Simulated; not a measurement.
# TaC (Fm-3m) under biaxial strain in the (111) plane, part 2 of 3

Aim: how do the optical modes of TaC (Fm-3m) shift and split under this strain?

DFT PBEsol, scalar-relativistic, plane waves, PAW; PAW set soft_1.

So far. Step 3 (Tight relaxation): The forces vanish by symmetry and the pressure is 0.000 GPa, within the tolerances set. The cell now holds 10.94 Å³/atom.

The database entry behind the starting cell differs from later determinations by our own check (0.1 to 0.3 % short, probably kX units), so it need not match the best structure at ambient conditions.

**4. Modes at rest**

Phonons follow from the second derivative of the energy, found here by linear response.

The modes at rest are the reference of the series.

Input file input.yaml:

```yaml
crystal:
  lattice:
    - [0.0, 2.2197614115, 2.2197614115]
    - [2.2197614115, 0.0, 2.2197614115]
    - [2.2197614115, 2.2197614115, 0.0]
  atoms:
    - { symbol: C, position: [0.5, 0.5, 0.5] }
    - { symbol: Ta, position: [0.0, 0.0, 0.0] }
kpoints:
  mp_grid: { grid: [16, 16, 16] }
hamiltonian:
  xc: pbesol
  pseudopotentials: { kind: paw, paw: { folder: soft_1 }, xc_functional: pbe }
scf:
  occupations: { method: methfessel_paxton, width: 0.2 }
output:
  eigenvalues: true
phonons:
  method: dfpt
```

Run with:

```sh
$ dft run input.yaml --threads 4 --pin off --max-ram 10240MiB --backend cpu --events-out ev --progress --plain --runs-dir out
```

Numbers of over 12 decimals in the logs are rounded to 6 here.

Output:

```text
[...]
Crystal: 2 atoms, lattice volume = 21.875 Å³
Basis set: ecut = 420 eV, 411 PW (Γ), exchange–correlation on 48×48×48 points (8 copies of the dense FFT grid, shifted against one another)
Bands: 13, of which v1, the nominal top of the filled ones, is band 9 counted from 1 (8 counted from 0)
Symmetry: 48 space group operations
k-points: 349 of 4096 (irreducible under 8 space group operations, time reversal used)
[...]
SCF iter   1: F=—  HF=-10056.306548 eV  |F-HF|=—  |Δ(HF+E_count)|=         —  Δρ=1.03e-1  dr2=3.29e0  ethr=3.10e-3  ⟨swp⟩=5.0  Hψ=49128  notcnv=0
automatic band count: the SCF goes on with 17 bands, as 13 were too few: they end inside the smearing window of the response
[...]
SCF iter   2: F=—  HF=-10055.952473 eV  |F-HF|=—  |Δ(HF+E_count)|=   3.54e-1  S|Δr|=    0.00e0  Δρ=7.78e-2  dr2=1.88e0  ethr=3.10e-3  ⟨swp⟩=1.3  Hψ=8827  notcnv=0  defer=123
[...]
SCF iter   8: F=-10055.462641 eV  HF=-10055.462641 eV  |F-HF|=3.64e-12  |Δ(HF+E_count)|=  1.04e-10  S|Δr|=    0.00e0  Δρ=2.46e-7  dr2=7.80e-12  ethr=1.00e-12  ⟨swp⟩=9.4  Hψ=31460  notcnv=0
SCF 1 converged in 8 iterations: F = -10055.462641 eV  dr2 = 7.80e-12
[...]
DFPT response loops at Γ: preconditioner auto → Kerker (q_TF=auto, 2.616 Å⁻¹) (partly filled bands, converged f_vac=0.000); β = 1.00, the filter's whole step (`scf.mixing.beta` (0.50) is not read by the response loops under this deck's `scf.mixing.preconditioner`; to damp them name `kerker` or `kerker_dos`, under which they read `scf.mixing.beta`, and type it under 1.00, their step now; both keys bind the ground state too); Broyden in place of MSR1
SCF converged after 8 iterations
[...]
Free energy (F): -10055.462641 eV
[...]
Internal energy: -10055.465644 eV  (E = F + TS)
E sigma→0 (E₀):  -10055.463392 eV
Entropy (-TS):   0.003003 eV (1.502 meV/atom)
Fermi energy:    19.955782 eV
[...]
--- Band table (eV; the first three rows and the last of 349) ---
  k-point 0: bands = [... 5 lower, 18.6174, 18.6174, 18.6174, 19.5125, 19.5125, 19.5125, 20.6527, 20.6527, ... 4 higher]
  k-point 1: bands = [... 5 lower, 18.0206, 18.3709, 18.3709, 19.1317, 19.1317, 19.8725, 21.5025, 21.5025, ... 4 higher]
  k-point 2: bands = [... 5 lower, 16.9868, 17.5007, 17.5007, 19.2968, 19.2968, 20.2902, 22.8648, 22.8648, ... 4 higher]
  k-point 348: bands = [... 5 lower, 14.6482, 14.9674, 14.9674, 21.6224, 21.6224, 24.1827, 25.0306, 26.5321, ... 4 higher]
--- Phonons (Γ-DFPT): 2 representative perturbations + reference, on 349 of 4096 k-points (Σ response iterations 6) ---
  k mesh reduced under 8 symmetry operations, with k and −k counted as one. Each operation leaves every solved perturbation unchanged. A smaller set is not used because it would not reduce the number of displacements times k-points to solve
  ASR residual: 1.809e-4 → 0.000e0 eV/Å²; symmetrization residual: 4.166e-7 eV/Å²
  ASR residual per site (eV/Å²): 1.81e-4 5.78e-5
  Γ frequencies (cm⁻¹): 0.00 0.00 0.00 564.92 564.92 564.92
  non-analytic LO–TO correction: not included (Born effective charges unavailable; polar crystals: no LO–TO splitting at Γ)
```

The job ended after 9.6 s (4 threads of Arm Neoverse V1, shared host; peak memory 0.59 GiB; 35 s of CPU time).

This step gave:

```yaml
sum_rule_residual_before_enforcement: 1.81e-4 eV/Å²
point_group: m-3m
highest_optical_mode_at_the_zone_centre_no_lo_to_term: 564.9 cm⁻¹
lowest_optical_zone_centre_mode: 564.9 cm⁻¹
```

Patterns of degenerate modes are one choice out of their space. Modes at Γ, with each element's share of the kinetic energy:

```
mode  frequency (cm⁻¹)  symmetry  C %  Ta %
   1               0.0  acoustic    6    94
   2               0.0  acoustic    6    94
   3               0.0  acoustic    6    94
   4             564.9       T1u   94     6
   5             564.9       T1u   94     6
   6             564.9       T1u   94     6
```

Displacements in mode 5 (564.9 cm⁻¹), the largest set to 1:
```
C1   0.00  0.00  1.00
Ta2  0.00  0.00 -0.07
```

Before it was imposed, the acoustic sum rule was missed by 1.8e-4 eV/Å². Small misses are needed for a sound result but don't prove that mesh and cutoff are converged. The lowest optical mode is real, 565 cm⁻¹.

**5. Relaxation of a member: biaxial strain of +4 % in the (111) plane**

The cell takes a biaxial strain of +4 % in the (111) plane. The strained lengths are held, while the rest of the cell and the atoms relax.

input.yaml, the sections that differ from step 4:

```yaml
crystal:
  lattice:
    - [-0.0900596558, 2.2184922121, 2.2184922121]
    - [2.2184922121, -0.0900596558, 2.2184922121]
    - [2.2184922121, 2.2184922121, -0.0900596558]
  atoms:
    - { symbol: C, position: [0.5, 0.5, 0.5] }
    - { symbol: Ta, position: [0.0, 0.0, 0.0] }
  conventional_axes: [[-1, 1, 0], [0, -1, 1], [1, 1, 1]]
output:
  forces: true
  stress: true
  eigenvalues: true
relax:
  adjacent_minimum: "off"
  f_tol: 0.001
  max_steps: 60
  cell: { stress_tol: 0.01, fix: [a, b, gamma] }
# kpoints, hamiltonian, scf: as in step 4
# phonons: removed
```

Output:

```text
[...]
Crystal: 2 atoms, lattice volume = 23.167 Å³
Basis set: ecut = 420 eV, 471 PW (Γ), exchange–correlation on 48×48×48 points (8 copies of the dense FFT grid, shifted against one another)
Bands: 13, of which v1, the nominal top of the filled ones, is band 9 counted from 1 (8 counted from 0)
Symmetry: 12 space group operations
[...]
k-points: 417 of 4096
[...]
k-point 416: bands = [... 5 lower, 10.5546, 13.2622, 13.2622, 21.8517, 21.8517, 22.7020, 23.7266, 28.8221]
--- Relaxed structure (5 steps of the walk, 4 accepted, 2 SCFs on fresh bases) ---
[...]
cell:  # Å, volume = 22.9985 Å³
    - [-0.100568, 2.207983, 2.207983]
    - [2.207983, -0.100568, 2.207983]
    - [2.207983, 2.207983, -0.100568]
  atoms:
    - { symbol: C, position: [0.500000, 0.500000, 0.500000] }
    - { symbol: Ta, position: [0, 0, 0] }
[key lines of the parts left out:]
SCF converged after 4 iterations
Free energy (F): -10055.329190 eV
Fermi energy:    18.905467 eV
P = ⅓ Tr σ = -15.2828 GPa (-152.828 kbar)
```

It took 15 s on 4 threads; peak memory 0.43 GiB.

The steps of the relaxation:

| step | energy less that of the first step (eV) | largest force component (eV/Å) | pressure (GPa) | volume (Å³) |
| --- | --- | --- | --- | --- |
| 1 | 0.0000 | 0.0000 | -17.32 | 23.17 |
| 2 | 0.0004 | 0.0000 | -12.79 | 22.80 |
| 3 | -0.0021 | 0.0000 | -15.31 | 23.00 |
| 4 | -0.0021 | 0.0000 | -15.28 | 23.00 |
| 5* | -0.0019 | 0.0000 | -15.29 | 23.00 |
| 6 | -0.0019 | 0.0000 | -15.28 | 23.00 |
| 7* | -0.0019 | 0.0000 | -15.28 | 23.00 |

Relaxation steps marked * repeat the geometry before them on a plane-wave basis chosen anew for their cell, so energy and pressure can jump there. Relaxation step 2 was tried and not accepted.

The run keeps the 12 symmetry operations that it works with, so distortions that break them were not tested.

| conventional cell, symmetrised | before | after | change |
| --- | --- | --- | --- |
| a (Å) | 3.265 | 3.265 | -0.0 % |
| b (Å) | 3.265 | 3.265 | -0.0 % |
| c (Å) | 7.529 | 7.474 | -0.7 % |
| volume (Å³/atom) | 11.58 | 11.50 | -0.7 % |

The relaxed structure:

```
C Ta
1.0
    -0.10057    2.20798    2.20798
     2.20798   -0.10057    2.20798
     2.20798    2.20798   -0.10057
C Ta
1 1
Direct
  0.50000 0.50000 0.50000
  0.00000 0.00000 0.00000
```

Numbers from this step:

* pressure: -15.28 GPa
* volume per atom: 11.50 Å³

The forces vanish by symmetry.

The cell shrank by 0.7 % in volume.

**6. Zone-centre modes of the member: biaxial strain of +4 % in the (111) plane**

The zone-centre modes follow for biaxial strain of +4 % in the (111) plane.

input.yaml, the sections that differ from step 5:

```yaml
crystal:
  lattice:
    - [-0.1005684464, 2.2079834215, 2.2079834215]
    - [2.2079834215, -0.1005684464, 2.2079834215]
    - [2.2079834215, 2.2079834215, -0.1005684464]
  atoms:
    - { symbol: C, position: [0.5, 0.5, 0.5] }
    - { symbol: Ta, position: [0.0, 0.0, 0.0] }
output:
  eigenvalues: true
phonons:
  method: dfpt
# kpoints, hamiltonian, scf: as in step 5
# relax: removed
```

Output:

```text
[...]
Crystal: 2 atoms, lattice volume = 22.999 Å³
Basis set: ecut = 420 eV, 471 PW (Γ), exchange–correlation on 48×48×48 points (8 copies of the dense FFT grid, shifted against one another)
Bands: 13, of which v1, the nominal top of the filled ones, is band 9 counted from 1 (8 counted from 0)
Symmetry: 12 space group operations
k-points: 1098 of 4096 (irreducible under 2 space group operations, time reversal used)
[...]
SCF iter   1: F=—  HF=-10056.126640 eV  |F-HF|=—  |Δ(HF+E_count)|=         —  Δρ=9.70e-2  dr2=3.18e0  ethr=3.10e-3  ⟨swp⟩=5.0  Hψ=153801  notcnv=0
[...]
SCF iter   8: F=-10055.329190 eV  HF=-10055.329190 eV  |F-HF|=0.00e0  |Δ(HF+E_count)|=  5.64e-11  S|Δr|=    0.00e0  Δρ=2.75e-7  dr2=8.23e-12  ethr=1.00e-12  ⟨swp⟩=10.0  Hψ=98554  notcnv=0
SCF 1 converged in 8 iterations: F = -10055.329190 eV  dr2 = 8.23e-12
[...]
SCF converged after 8 iterations
[...]
Free energy (F): -10055.329190 eV
[...]
Internal energy: -10055.329886 eV  (E = F + TS)
E sigma→0 (E₀):  -10055.329364 eV
Entropy (-TS):   0.000696 eV (0.348 meV/atom)
Fermi energy:    18.905466 eV
[...]
--- Band table (eV; the first three rows and the last of 1098) ---
  k-point 0: bands = [... 5 lower, 17.2794, 17.2794, 18.2605, 18.3402, 18.3402, 18.8141, 19.5972, 19.5972, ... 4 higher]
  k-point 1: bands = [... 5 lower, 16.8132, 17.0504, 17.8064, 18.0365, 18.4279, 18.8041, 20.3300, 20.4352, ... 4 higher]
  k-point 2: bands = [... 5 lower, 15.8692, 16.3146, 16.9547, 18.1023, 18.6017, 19.2335, 21.5896, 21.6764, ... 4 higher]
  k-point 1097: bands = [... 5 lower, 10.5546, 13.2622, 13.2622, 21.8517, 21.8517, 22.7020, 23.7266, 28.8221, ... 4 higher]
[...]
ASR residual: 1.257e-4 → 0.000e0 eV/Å²; symmetrization residual: 6.146e-7 eV/Å²
  ASR residual per site (eV/Å²): 1.26e-4 1.11e-4
  Γ frequencies (cm⁻¹): 0.00 0.00 0.00 496.95 496.95 519.39
[...]
```

Wall time 27 s (4 threads); peak memory 1.2 GiB.

Numbers from this step:

```yaml
sum_rule_residual_before_enforcement: 1.26e-4 eV/Å²
point_group: -3m
highest_optical_mode_at_the_zone_centre_no_lo_to_term: 519.4 cm⁻¹
lowest_optical_zone_centre_mode: 496.9 cm⁻¹
```

Patterns of degenerate modes are one choice out of their space. Modes at Γ, with each element's share of the kinetic energy:

```csv
mode,frequency (cm⁻¹),symmetry,C %,Ta %
1,0.0,acoustic,6,94
2,0.0,acoustic,6,94
3,0.0,acoustic,6,94
4,496.9,Eu,94,6
5,496.9,Eu,94,6
6,519.4,A2u,94,6
```

The lowest optical mode is real, 497 cm⁻¹, and the highest lies at 519.4 cm⁻¹.

For the highest optical mode at the zone centre (no LO-TO term), step 4 gave 565 cm⁻¹; this run, with strain 4 %, gives 519 cm⁻¹ (-8 %).

**7. A member of the series: biaxial strain of -4 % in the (111) plane**

The cell takes a biaxial strain of -4 % in the (111) plane. The strained lengths are held, while the rest of the cell and the atoms relax.

input.yaml, the sections that differ from step 6:

```yaml
crystal:
  lattice:
    - [0.092122389, 2.2230933441, 2.2230933441]
    - [2.2230933441, 0.092122389, 2.2230933441]
    - [2.2230933441, 2.2230933441, 0.092122389]
  atoms:
    - { symbol: C, position: [0.5, 0.5, 0.5] }
    - { symbol: Ta, position: [0.0, 0.0, 0.0] }
  conventional_axes: [[-1, 1, 0], [0, -1, 1], [1, 1, 1]]
output:
  forces: true
  stress: true
  eigenvalues: true
relax:
  adjacent_minimum: "off"
  f_tol: 0.001
  max_steps: 60
  cell: { stress_tol: 0.01, fix: [a, b, gamma] }
# kpoints, hamiltonian, scf: as in step 6
# phonons: removed
```

Output:

```text
[...]
Crystal: 2 atoms, lattice volume = 20.609 Å³
Basis set: ecut = 420 eV, 399 PW (Γ), exchange–correlation on 48×48×48 points (8 copies of the dense FFT grid, shifted against one another)
Bands: 13, of which v1, the nominal top of the filled ones, is band 9 counted from 1 (8 counted from 0)
Symmetry: 12 space group operations
[...]
k-points: 417 of 4096
[...]
k-point 416: bands = [... 5 lower, 11.8631, 15.8180, 15.8180, 23.7530, 23.7530, 24.7082, 27.1120, 31.3157]
--- Relaxed structure (5 steps of the walk, 5 accepted, 2 SCFs on fresh bases) ---
[...]
cell:  # Å, volume = 20.7814 Å³
    - [0.104808, 2.235779, 2.235779]
    - [2.235779, 0.104808, 2.235779]
    - [2.235779, 2.235779, 0.104808]
  atoms:
    - { symbol: C, position: [0.500000, 0.500000, 0.5] }
    - { symbol: Ta, position: [0, 0, 0] }
[key lines of the parts left out:]
SCF converged after 4 iterations
Free energy (F): -10055.304034 eV
Fermi energy:    21.076772 eV
P = ⅓ Tr σ = 20.0526 GPa (200.526 kbar)
```

Wall time 14 s (4 threads); peak memory 0.43 GiB.

Relaxation path:

```
step  energy less that of the first step (eV)  largest force component (eV/Å)  pressure (GPa)  volume (Å³)
   1                                   0.0000                          0.0000           23.58        20.61
   2                                  -0.0016                          0.0000           18.02        20.88
   3                                  -0.0027                          0.0000           20.01        20.78
   4                                  -0.0027                          0.0000           20.06        20.78
  5*                                  -0.0030                          0.0000           20.07        20.78
   6                                  -0.0030                          0.0000           20.05        20.78
  7*                                  -0.0030                          0.0000           20.05        20.78
```

Relaxation steps marked * repeat the geometry before them on a plane-wave basis chosen anew for their cell, so energy and pressure can jump there.

Forces are held to the 12 operations that the run works with; a distortion that breaks them can't arise in this run.

```
conventional cell, symmetrised  before  after  change
                         a (Å)   3.014  3.014  +0.0 %
                         b (Å)   3.014  3.014  +0.0 %
                         c (Å)   7.861  7.926  +0.8 %
              volume (Å³/atom)   10.30  10.39  +0.8 %
```

Final coordinates:

```cif
data_structure
_symmetry_space_group_name_H-M 'P 1'
_symmetry_Int_Tables_number 1
_cell_length_a 3.1636
_cell_length_b 3.1636
_cell_length_c 3.1636
_cell_angle_alpha 56.888
_cell_angle_beta 56.888
_cell_angle_gamma 56.888
_cell_volume 20.78
loop_
_atom_site_label
_atom_site_type_symbol
_atom_site_fract_x
_atom_site_fract_y
_atom_site_fract_z
_atom_site_occupancy
C1 C 0.50000 0.50000 0.50000 1
Ta2 Ta 0.00000 0.00000 0.00000 1
```

This step gave:

```
pressure        : 20.05 GPa
volume per atom : 10.39 Å³
```

The forces vanish by symmetry.

(Continued in part 3 of 3.)

[Logs are printed without paths, hosts, clocks, repeated set-up lines and the standing remarks that a program may print on its own settings, such as how far it seeks lower states.]

[Hosts, paths, dates, database ids (printed as entryN), source tags and the programs' standing remarks are cut or masked in the printed files.]
